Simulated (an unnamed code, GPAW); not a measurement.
# Accuracy in the optics of Zr3ScN (model structure)

Settings are changed, step by step, from a base run on Zr3ScN (model structure). The cell was made here by substitution or stacking, whether or not such a phase is known. It was built so: All Al replaced by Sc and Ti replaced by Zr in the Pm-3m structure of Ti3AlN. The cell is first relaxed with the unnamed code.

Main program and level: GPAW 26.7.0; DFT, LDA, plane-wave PAW (GPAW data sets), scalar-relativistic, RPA, optical limit.

**1. Starting point**

The structure is cubic, space group Pm-3m (No. 221). The conventional cell has a = 4.635 Å, b = 4.635 Å, c = 4.635 Å, α = 90.00°, β = 90.00°, γ = 90.00°. Zr has 2 N at 2.32 Å nearest. Nearest to Sc lie 12 Zr at 3.28 Å. N has 6 Zr at 2.32 Å nearest. All Al replaced by Sc and Ti replaced by Zr in the Pm-3m structure of Ti3AlN. Farther neighbours and most contacts between anions are not listed.

**2. Relaxation**

The structure was built or cut out here, so it is relaxed before any spectrum is computed.

This step: DFT, LDA, plane-wave PAW, default files, scalar-relativistic, relaxation (unnamed code).

The input, input.yaml:

```yaml
crystal:
  lattice:
    - [4.63531056, 0.0, 0.0]
    - [0.0, 4.63531056, 0.0]
    - [0.0, 0.0, 4.63531056]
  atoms:
    - { symbol: Zr, position: [0.0, 0.5, 0.5] }
    - { symbol: Zr, position: [0.5, 0.5, 0.0] }
    - { symbol: Zr, position: [0.5, 0.0, 0.5] }
    - { symbol: Sc, position: [0.0, 0.0, 0.0] }
    - { symbol: "N", position: [0.5, 0.5, 0.5] }
kpoints:
  mp_grid: { grid: [5, 5, 5] }
scf:
  occupations: { method: fermi_dirac, width: 0.05 }
hamiltonian:
  xc: lda
output:
  forces: true
  stress: true
relax:
  f_tol: 0.02
  max_steps: 50
  cell: {}
```

Command:

```console
$ dft run input.yaml --threads 1 --pin off --max-ram 4096MiB --backend cpu --events-out ev --progress --plain --runs-dir out
```

Numbers of over 12 decimals in the logs are rounded to 6 here.

Output:

```text
Engine: dft, aarch64-unknown-linux-gnu
Pseudopotentials: kind: paw
Pseudopotential: Zr, paw, valence charge 12, recommended cutoff 420 eV (normal), Zr.paw
Pseudopotential: Sc, paw, valence charge 11, recommended cutoff 420 eV (normal), Sc.paw
Pseudopotential: N, paw, valence charge 5, recommended cutoff 420 eV (normal), N.paw
Functional definition: SPW92
  exchange = slater_x
[...]
F+E_penalty+E_count = -14699.38945516 eV   max|allowed force component| = 7.639e-30 eV/Å   (the final SCF, on the basis selected at the relaxed cell)
  cell:  # Å, volume = 89.7467 Å³
    - [4.477196, 0, 0]
    - [0, 4.477196, 0.0]
    - [0, 0, 4.477196]
  atoms:
    - { symbol: Zr, position: [0, 0.5, 0.5] }
    - { symbol: Zr, position: [0.5, 0.5, 0] }
    - { symbol: Zr, position: [0.5, 0, 0.5] }
    - { symbol: Sc, position: [0, 0, 0] }
    - { symbol: N, position: [0.5, 0.5, 0.5] }
[key lines of the parts left out:]
SCF converged after 4 iterations
Free energy (F): -14699.389455 eV
Fermi energy:    14.069244 eV
P = ⅓ Tr σ = -0.0014 GPa (-0.014 kbar)
```

Run time: 11 s. Hardware: 1 thread of Arm Neoverse V2, shared host; peak memory 0.36 GiB.

Relaxation path:

```
step  energy less that of the first step (eV)  largest force component (eV/Å)  pressure (GPa)  volume (Å³)
   1                                   0.0000                          0.0000          -11.87        99.59
   2                                  -0.3186                          0.0000            6.97        85.73
   3                                  -0.3985                          0.0000           -0.87        90.38
   4                                  -0.4005                          0.0000           -0.05        89.84
   5                                  -0.4006                          0.0000            0.00        89.81
  6*                                  -0.3954                          0.0000           -0.09        89.81
   7                                  -0.3954                          0.0000            0.00        89.75
  8*                                  -0.3954                          0.0000            0.00        89.75
```

Relaxation steps marked * repeat the geometry before them on a plane-wave basis chosen anew for their cell, so energy and pressure can jump there.

Forces are held to the 48 operations that the run works with; a distortion that breaks them can't arise in this run.

```
conventional cell, symmetrised  before  after  change
                         a (Å)   4.635  4.477  -3.4 %
                         b (Å)   4.635  4.477  -3.4 %
                         c (Å)   4.635  4.477  -3.4 %
              volume (Å³/atom)   19.92  17.95  -9.9 %
```

The relaxed structure:

```xyz
5
Lattice="4.4772 0.0000 0.0000 0.0000 4.4772 0.0000 0.0000 0.0000 4.4772" Properties=species:S:1:pos:R:3 pbc="T T T"
Zr    0.0000    2.2386    2.2386
Zr    2.2386    2.2386    0.0000
Zr    2.2386    0.0000    2.2386
Sc    0.0000    0.0000    0.0000
N     2.2386    2.2386    2.2386
```

The relaxation ends with a pressure of 0.00 GPa.

**3. Ground state**

First the ground state: is it a metal or has it a gap?

This step: DFT, LDA, plane-wave PAW (GPAW data sets), scalar-relativistic, ground state (GPAW 26.7.0).

The input, gs.py:

```python
from ase import Atoms
from ase.dft.bandgap import bandgap
from gpaw import GPAW, PW, FermiDirac

atoms = Atoms(['Zr', 'Zr', 'Zr', 'Sc', 'N'],
              cell=[[4.47719589, 0.00000000, 0.00000000],
                    [0.00000000, 4.47719589, 0.00000000],
                    [0.00000000, 0.00000000, 4.47719589]],
              scaled_positions=[[1.00000000, 0.50000000, 0.50000000],
                                [0.50000000, 0.50000000, 1.00000000],
                                [0.50000000, 0.00000000, 0.50000000],
                                [0.00000000, 0.00000000, 0.00000000],
                                [0.50000000, 0.50000000, 0.50000000]],
              pbc=[True, True, True])
atoms.calc = GPAW(mode=PW(450), xc='LDA', kpts={'size': (5, 5, 5), 'gamma': True},
                  occupations=FermiDirac(0.05), maxiter=150, txt='gs.txt')
print('energy (eV)', atoms.get_potential_energy())
print('Fermi level (eV)', atoms.calc.get_fermi_level())
print('valence electrons', atoms.calc.get_number_of_electrons())
print('gap (eV)', bandgap(atoms.calc, output=None)[0])
print('direct gap (eV)', bandgap(atoms.calc, direct=True, output=None)[0])
atoms.calc.write('gs.gpw')
```

Command:

```console
$ OMP_NUM_THREADS=1 python gs.py
```

Output:

```text
__  _  _
 | _ |_)|_||  |
 |__||  | ||/\| - 26.7.0

Versions:
  Python: 3.12.14
  ASE:    3.29.0
  Numpy:  2.5.5
  Scipy:  1.18.1
  Libxc:  7.0.0

Input parameters:
  mode=PW(ecut=450.000000),
  kpts=MonkhorstPack(size=(5, 5, 5), gamma=True),
  maxiter=150,
  occupations=Occupations(name='fermi-dirac', width=0.05, fixmagmom=False),
  xc=XC(name='LDA')

Diagonalizing LCAO Hamiltonian
Converting LCAO to pw mode
[...]
|          0 |       -39.041 |     2.000 |
|        ... |               |           |
|         18 |         6.797 |     2.000 |
|         19 |         6.797 |     2.000 |
[...]
|         33 |        13.513 |     0.000 |
|        ... |               |           |
|         35 |        14.075 |     0.000 |

No gap
No difference between direct/indirect transitions

--- standard output ---
energy (eV) -41.950294
Fermi level (eV) 9.430200
valence electrons 52.0
gap (eV) 0.0
direct gap (eV) 0.0
[key lines of the parts left out:]
Converged in 11 steps
Free energy:     -41.976649
dipole moment: (-28.386216, -28.386216, -28.386216)  # |e|*Ang
```

Numbers from this step:

```
energy       : -41.95 eV
Fermi energy : 9.430 eV
electrons    : 52
```

There are states at the Fermi level within the smearing, so the occupations stay smeared and the carriers get a Drude term.

**4. Bands for the response**

The response needs many more empty bands than the density does.

This step: DFT, LDA, plane-wave PAW (GPAW data sets), scalar-relativistic, bands at fixed density (GPAW 26.7.0).

The input, nscf.py:

```python
from ase.dft.bandgap import bandgap
from gpaw import GPAW, FermiDirac

calc = GPAW('gs.gpw').fixed_density(kpts={'size': (8, 8, 8), 'gamma': True}, nbands=63, convergence={'bands': 57},
                                    occupations=FermiDirac(0.05), txt='nscf.txt')
print('gap (eV)', bandgap(calc, output=None)[0])
print('direct gap (eV)', bandgap(calc, direct=True, output=None)[0])
print('top band over the Fermi level (eV)', min(calc.get_eigenvalues(kpt=k)[56] for k in range(len(calc.get_ibz_k_points()))) - calc.get_fermi_level())
calc.write('full.gpw', mode='all')
```

Command:

```console
$ OMP_NUM_THREADS=1 python nscf.py
```

Output:

```text
Diagonalizing LCAO Hamiltonian
Converting LCAO to pw mode
convergence criteria:
- Maximum integral of absolute [eigenst]ate change: 4e-08 eV^2 / valence electron
maximum number of iterations: 150

SCF iterations
|iter     |      energy | eigst |  dens |
|iter:   1||             | +2.23 |       |
|iter:   2||             | +1.62 |       |
|iter:   3||             | +1.09 |       |
[...]
|iter:  18||             | -7.19 |       |
|iter:  19||             | -7.36 |       |
|iter:  20||             | -7.52c|       |
SCF steps: 20
  __  _  _
 | _ |_)|_||  |
 |__||  | ||/\| - 26.7.0

Versions:
  Python: 3.12.14
  ASE:    3.29.0
  Numpy:  2.5.5
  Scipy:  1.18.1
  Libxc:  7.0.0

Input parameters:
  mode=PW(ecut=450.000000),
  convergence={'bands': 57},
  gpts=array([24, 24, 24]),
  kpts=MonkhorstPack(size=(8, 8, 8), gamma=True),
  maxiter=150,
  nbands=63,
  occupations=Occupations(name='fermi-dirac', width=0.05, fixmagmom=False),
  parallel={},
  xc=XC(name='LDA')

--- standard output ---
gap (eV) 0.0
direct gap (eV) 0.0
top band over the Fermi level (eV) 15.732568
```

**5. Dielectric function, RPA**

Transitions between filled and empty bands, summed over the zone, give the optical response, so mesh, band count and broadening shape it.

The induced potential is part of this response.

This step: DFT, LDA, plane-wave PAW (GPAW data sets), scalar-relativistic, RPA, optical limit (GPAW 26.7.0).

The input, df.py:

```python
from gpaw.response.df import DielectricFunction

df = DielectricFunction('full.gpw', frequencies={'type': 'nonlinear', 'domega0': 0.03, 'omega2': 8},
                        ecut=30,
                        eta=0.05,
                        nbands=57,
                        rate=0.05,
                        txt='df.txt')
for direction in ['x']:
    df.get_dielectric_function(xc='RPA', direction=direction, filename=f'df_{direction}.csv')
```

Command:

```console
$ OMP_NUM_THREADS=1 python df.py
```

Output:

```text
Using integrator: PointIntegrator
NonLinearFrequencyDescriptor(from 0.000 to 67.765 eV, 502 points)
Nonperiodic BCs:  [False False False]
Using integrator: PointIntegrator
NonLinearFrequencyDescriptor(from 0.000 to 67.765 eV, 502 points)
Nonperiodic BCs:  [False False False]
Using integrator: PointIntegrator

Calculating chi0 body with:
    Ground state adapter containing:
    Number of spins: 1
    Number of kpoints: 512
    Number of irreducible kpoints: 35
    Number of completely occupied states: 23
    Number of partially occupied states: 30

[...]
Integral kind: spectral function wings

Calculating drude chi0 with:
    Number of frequency points:502
    Plasma frequency decay rate: 0.05 eV

    Ground state adapter containing:
    Number of spins: 1
    Number of kpoints: 512
    Number of irreducible kpoints: 35
    Number of completely occupied states: 23
    Number of partially occupied states: 30

Symmetries of q_c:
    Direct symmetries (Uq -> q): 48
    Indirect symmetries (TUq -> q): 0
In total 48 allowed symmetries.

35 groups of equivalent kpoints. 93.1640625% reduction.

Integral kind: intraband
Plasma frequency:
[[4.35-0.j 0.  +0.j 0.  +0.j]
 [0.  +0.j 4.35-0.j 0.  +0.j]
 [0.  +0.j 0.  +0.j 4.35-0.j]]
```

The Im ε, E ∥ x has structure finer than the step of the table below, so its rows give means over 0.5 eV, whole bins alone (the curve runs from 0.305 to 15.7 eV). Peaks (eV: height): 1.77: 25.4, 2.94: 19.6.

Sum at mesh points, not converged in k. The Im ε, E ∥ x by photon energy; means over each step:

```
photon energy (eV)  Im ε, E ∥ x
               1.0         30.0
               1.5         19.5
               2.0         16.4
               2.5         16.4
               3.0         16.5
               3.5         11.8
               4.0         8.61
               4.5         6.25
               5.0         6.15
               5.5         6.05
               6.0         5.02
               6.5         3.96
               7.0         4.40
               7.5         4.76
               8.0         4.35
               8.5         3.56
               9.0         3.02
               9.5         2.93
              10.0         2.28
              10.5         2.03
              11.0         1.62
              11.5         1.42
              12.0         1.47
              12.5         1.46
              13.0         1.77
              13.5         1.32
              14.0         1.19
              14.5         1.15
              15.0        0.913
```

**6. Tetrahedron sum**

Another way to do the sum over the zone.

df.py, as its differences from that of step 5:

```diff
@@ -6,2 +6,3 @@
                         nbands=57,
+                        integrationmode='tetrahedron integration',
                         rate=0.05,
```

Command:

```console
$ OMP_NUM_THREADS=1 python df.py
```

Output:

```text
Using integrator: TetrahedronIntegrator
NonLinearFrequencyDescriptor(from 0.000 to 67.765 eV, 502 points)
Nonperiodic BCs:  [False False False]
Using integrator: TetrahedronIntegrator
NonLinearFrequencyDescriptor(from 0.000 to 67.765 eV, 502 points)
Nonperiodic BCs:  [False False False]
Using integrator: TetrahedronIntegrator

Calculating chi0 body with:
    Ground state adapter containing:
    Number of spins: 1
    Number of kpoints: 512
    Number of irreducible kpoints: 35
    Number of completely occupied states: 23
    Number of partially occupied states: 30

[...]
In total 48 allowed symmetries.

35 groups of equivalent kpoints. 93.1640625% reduction.

Calculating drude chi0 with:
    Number of frequency points:502
    Plasma frequency decay rate: 0.05 eV

    Ground state adapter containing:
    Number of spins: 1
    Number of kpoints: 512
    Number of irreducible kpoints: 35
    Number of completely occupied states: 23
    Number of partially occupied states: 30

Symmetries of q_c:
    Direct symmetries (Uq -> q): 48
    Indirect symmetries (TUq -> q): 0
In total 48 allowed symmetries.

35 groups of equivalent kpoints. 93.1640625% reduction.

Plasma frequency:
[[3.88+0.j 0.  +0.j 0.  +0.j]
 [0.  -0.j 3.88+0.j 0.  +0.j]
 [0.  +0.j 0.  +0.j 3.88+0.j]]
```

The tetrahedron sum gives smoother curves; where it departs from the point sum, at least one of the two isn't converged on this mesh.

The Im ε has structure finer than the step of the table below, so its rows give means over 0.5 eV, whole bins alone (the curve runs from 0.305 to 15.7 eV). Peaks (eV: height): base run 1.77: 25.4, 2.94: 19.6; tetrahedron sum 2.66: 18.4.

The runs together. The Im ε by photon energy; means over each step:

```
photon energy (eV)  base run  tetrahedron sum
               1.0      30.0             37.4
               1.5      19.5             22.7
               2.0      16.4             16.9
               2.5      16.4             16.9
               3.0      16.5             15.7
               3.5      11.8             11.9
               4.0      8.61             8.85
               4.5      6.25             6.70
               5.0      6.15             6.07
               5.5      6.05             5.84
               6.0      5.02             5.20
               6.5      3.96             4.08
               7.0      4.40             3.97
               7.5      4.76             4.47
               8.0      4.35             4.64
               8.5      3.56             3.40
               9.0      3.02             3.14
               9.5      2.93             2.75
              10.0      2.28             2.28
              10.5      2.03             2.18
              11.0      1.62             1.72
              11.5      1.42             1.44
              12.0      1.47             1.38
              12.5      1.46             1.44
              13.0      1.77             1.80
              13.5      1.32             1.42
              14.0      1.19             1.15
              14.5      1.15             1.05
              15.0     0.913            0.998
```

**7. Broadening, 0.5 eV**

The broadening is typed; it stands in for lifetimes and for the finite mesh, and it sets peak heights.

df.py, as its differences from that of step 6:

```diff
@@ -4,5 +4,4 @@
                         ecut=30,
-                        eta=0.05,
+                        eta=0.5,
                         nbands=57,
-                        integrationmode='tetrahedron integration',
                         rate=0.05,
```

Command:

```console
$ OMP_NUM_THREADS=1 python df.py
```

Output:

```text
Using integrator: PointIntegrator
NonLinearFrequencyDescriptor(from 0.000 to 67.765 eV, 502 points)
Nonperiodic BCs:  [False False False]
Using integrator: PointIntegrator
NonLinearFrequencyDescriptor(from 0.000 to 67.765 eV, 502 points)
Nonperiodic BCs:  [False False False]
Using integrator: PointIntegrator

Calculating chi0 body with:
    Ground state adapter containing:
    Number of spins: 1
    Number of kpoints: 512
    Number of irreducible kpoints: 35
    Number of completely occupied states: 23
    Number of partially occupied states: 30

[...]
Integral kind: spectral function wings

Calculating drude chi0 with:
    Number of frequency points:502
    Plasma frequency decay rate: 0.05 eV

    Ground state adapter containing:
    Number of spins: 1
    Number of kpoints: 512
    Number of irreducible kpoints: 35
    Number of completely occupied states: 23
    Number of partially occupied states: 30

Symmetries of q_c:
    Direct symmetries (Uq -> q): 48
    Indirect symmetries (TUq -> q): 0
In total 48 allowed symmetries.

35 groups of equivalent kpoints. 93.1640625% reduction.

Integral kind: intraband
Plasma frequency:
[[4.35-0.j 0.  +0.j 0.  +0.j]
 [0.  +0.j 4.35-0.j 0.  +0.j]
 [0.  +0.j 0.  +0.j 4.35-0.j]]
```

The Im ε has structure finer than the step of the table below, so its rows give means over 0.5 eV, whole bins alone (the curve runs from 0.305 to 15.7 eV). Peaks (eV: height): base run 1.77: 25.4, 2.94: 19.6.

The runs together. Table of Im ε by photon energy; means over each step:

```
photon energy (eV)  base run  broadening, 0.5 eV
               1.0      30.0                24.5
               1.5      19.5                18.4
               2.0      16.4                15.5
               2.5      16.4                14.2
               3.0      16.5                13.1
               3.5      11.8                10.9
               4.0      8.61                8.66
               4.5      6.25                7.11
               5.0      6.15                6.28
               5.5      6.05                5.72
               6.0      5.02                5.07
               6.5      3.96                4.52
               7.0      4.40                4.35
               7.5      4.76                4.28
               8.0      4.35                3.99
               8.5      3.56                3.55
               9.0      3.02                3.15
               9.5      2.93                2.81
              10.0      2.28                2.41
              10.5      2.03                2.11
              11.0      1.62                1.83
              11.5      1.42                1.64
              12.0      1.47                1.57
              12.5      1.46                1.56
              13.0      1.77                1.53
              13.5      1.32                1.37
              14.0      1.19                1.24
              14.5      1.15                1.12
              15.0     0.913               0.971
```

[end of part 1 of 2]

[Machine, clock and banner lines and Python warnings are left out of the logs.]

[Logs are printed without paths, hosts, clocks, repeated set-up lines and the standing remarks that a program may print on its own settings, such as how far it seeks lower states.]

[Hosts, paths, dates, database ids (printed as entryN), source tags and the programs' standing remarks are cut or masked in the printed files.]
